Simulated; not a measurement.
**Predicting a coupling of CoO from a short series in isotropic strain**

One exchange coupling of CoO was computed for several values of isotropic strain. Fit a simple law to all rows but one, and predict the row left out.

Main program and level: unnamed code; PBEsol with U = 3.5 eV on Co d; plane-wave spin-polarised DFT, collinear, PAW, exchange couplings from one run's states; PAW set soft_1.

In doubt: couplings from runs with rigid moments are approximate, which bears on exchange couplings and what follows from them.

## (1) Starting point

The structure is cubic, space group Fm-3m (No. 225). The conventional cell has a = 4.263 Å, b = 4.263 Å, c = 4.263 Å, α = 90.00°, β = 90.00°, γ = 90.00°. Nearest to Co lie 6 O at 2.13 Å. Nearest to O lie 6 Co at 2.13 Å. Farther neighbours and most contacts between anions are not listed.

## (2) The reference run

File input.yaml:

```yaml
crystal:
  lattice:
    - [0.0, 2.1315, 2.1315]
    - [2.1315, 0.0, 2.1315]
    - [4.263, 4.263, 0.0]
  atoms:
    - { symbol: Co, position: [0.0, 0.0, 0.0], spin: 2.5 }
    - { symbol: Co, position: [0.0, 0.0, 0.5], spin: -2.5 }
    - { symbol: O, position: [0.5, 0.5, 0.25] }
    - { symbol: O, position: [0.5, 0.5, 0.75] }
magnetization:
  spin_polarized: true
kpoints:
  mp_grid: { grid: [12, 12, 6] }
  band_path:
    path:
      - [0.0, 0.0, 0.0]
      - [0.0, 0.0, -0.5]
      - [0.3125, 0.625, 0.125]
      - [0.3125, 0.6875, 0.5]
      - [0.5, 0.5, 0.5]
      - [0.0, 0.0, 0.0]
      - [0.34375, 0.6875, 0.6875]
    npoints: 11
hamiltonian:
  xc: pbesol
  hubbard:
    sites: [{ species: Co, l: d, u_eff: 3.5, starting_ns: occupation_matrices }]
    projectors: ortho-atomic
  pseudopotentials: { kind: paw, paw: { folder: soft_1 }, xc_functional: pbe }
scf:
  occupations: { method: fermi_dirac, width: 0.05 }
  lower_state_search: "off"
output:
  write_bands: true
  eigenstates:
    nscf_kmesh: { grid: [12, 12, 6] }
    top_band: c46
    exchange_couplings: { magnetic: [{ species: Co }], moments: rigid }
checkpoint:
  read: ground.run
```

The run is started by

```sh
dft run input.yaml --threads 4 --pin off --max-ram 8192MiB --backend cpu --events-out ev --progress --plain --runs-dir out
```

Numbers of over 12 decimals in the logs are rounded to 6 here.

Log:

```text
[...]
k-point 1 ↑: bands = [... 19 lower, 11.3657, 11.6689, 11.8820, 12.3555, 15.0178, 15.3636, 16.2019, 16.3205, ... 4 higher]
  k-point 2 ↑: bands = [... 19 lower, 11.6551, 11.7478, 12.2084, 12.3831, 14.9880, 16.0697, 16.1969, 16.4629, ... 4 higher]
  k-point 241 ↓: bands = [... 19 lower, 11.1338, 11.6011, 11.7786, 11.9961, 15.3730, 16.2331, 16.2535, 20.6805, ... 4 higher]
Occupation matrices written to <dir>
[key lines of the parts left out:]
SCF converged after 13 iterations
Magnetization: 0.0000 μB (23.0000 up, 23.0000 down)
Free energy (F): -11302.957465 eV
Fermi energy:    13.743235 eV
```

The job ended after 37 s (4 threads of Arm Neoverse V2, shared host; peak memory 1.2 GiB).

The state is antiferromagnetic, the couplings are taken by the formula for rigid moments, and E = −Σ J_ij e_i·e_j over ordered pairs of unit vectors. The series follows the Co–Co pairs at 4.26 Å that are the strongest in this run. The other runs scale the cell and the atoms with it by 1 + ε, without relaxing, and converge the same order anew.

## (3) The series

| strain ε (%) | J (meV) | mean-field temperature (K) | largest moment (μB) | cheapest rotation on the mesh | gap |
| --- | --- | --- | --- | --- | --- |
| -4 | -11.24 | 603 | 2.45 | negative | open |
| -2 | -9.642 | 511 | 2.49 | negative | open |
| -1 | -8.916 | 470 | 2.51 | negative | open |
| 0 | -8.239 | 432 | 2.52 | negative | open |
| +1 | -7.618 | 398 | 2.54 | negative | open |
| +2 | ? | ? | ? | ? | ? |
| +4 | -5.993 | 309 | 2.58 | negative | open |

The cheapest rotation is the lowest energy of a small turn of the moments; a negative one marks a state that is not the lowest by its couplings. Wanted: J at strain ε = +2 %.

## (4) The fit

J is a net of several terms, and no law is assured; as a first guess try a power of the distance, |J| ∝ d^(−n), a straight line of ln|J| against ln(1 + ε): ln|J| = a + b ln(1 + ε), with n = −b.

| x = ln(1 + ε) | y = ln\|J\| | x − x̄ | y − ȳ | fit |
| --- | --- | --- | --- | --- |
| -0.04082 | 2.419 | -0.0372 | 0.286 | 2.426 |
| -0.02020 | 2.266 | -0.0166 | 0.132 | 2.264 |
| -0.01005 | 2.188 | -0.00640 | 0.0539 | 2.184 |
| 0 | 2.109 | 0.00365 | -0.0250 | 2.105 |
| 0.009950 | 2.031 | 0.0136 | -0.103 | 2.027 |
| 0.03922 | 1.791 | 0.0429 | -0.343 | 1.797 |

With x̄ = -0.003651 and ȳ = 2.134, least squares gives b = Σ(x − x̄)(y − ȳ)/Σ(x − x̄)² = -7.866 and a = ȳ − b x̄ = 2.105. At x = 0.01980 the line gives y = 1.949, so J = -7.02 meV.

## (5) Outcome

```yaml
j_predicted_by_the_fit: -7.02 meV
j_of_the_withheld_run: -7.03 meV
mean_field_temperature_of_the_withheld_run: 366 K
largest_moment_of_the_withheld_run: 2.56 μB
its_cheapest_rotation_and_gap: negative, open
```

In words: The fit predicts -7.02 meV, and the withheld run gave -7.03 meV: a miss of under 1 %. The line holds the rows used within 1 % of J. The mean exponent is n = 7.9; between neighbouring rows it runs from 7.4 to 8.2. In 7 of the 7 runs the program gave no Tyablikov temperature (state not lowest). In every row the state is not the lowest by its own couplings, so another order may lie lower. Where the cheapest rotation is negative the state is not the lowest by its own couplings, or nearly so, and the mean-field temperature can be that of another order; the fit is made on J alone. At constrained moments the reference run gives -7.46 meV for these pairs.

Caveats: Computed site moments are counted inside spheres whose size follows the cell. Couplings at rigid moments can miss size and sign. Atoms were strained with the cell and not relaxed. Temperatures are mean-field values for classical spins, which lie above the model's own transition. Against total energies, these couplings put the other orders at 94 meV («ferro +», self-consistent 89) and 98 meV («antiferro q=(0,1/2,1/2) +−», self-consistent 109) a magnetic atom above «antiferro q=(0,0,1/2) +−» (free energies at a smearing of 0.05 eV; pairs out to 9.0 Å, the last 1 Å of which moves the sums by up to 0.16 meV; q in fractions of the reciprocal vectors of the smallest cell). The cell is a database entry; whether it is the phase that this substance takes at low temperature was not checked, so the results belong to this structure alone. The program's own search for lower states was off in the run that this rests on.

[Logs and program files are shortened in this print: banners, set-up blocks, solver, clock and traceback lines can be left out without a mark of their own.]

[Logs are printed without paths, hosts, clocks, repeated set-up lines and the standing remarks that a program may print on its own settings, such as how far it seeks lower states.]

[Hosts, paths, dates, database ids (printed as entryN), source tags and the programs' standing remarks are cut or masked in the printed files.]

[Where a cell is said to come from a database of computed structures, the database is the Materials Project.]
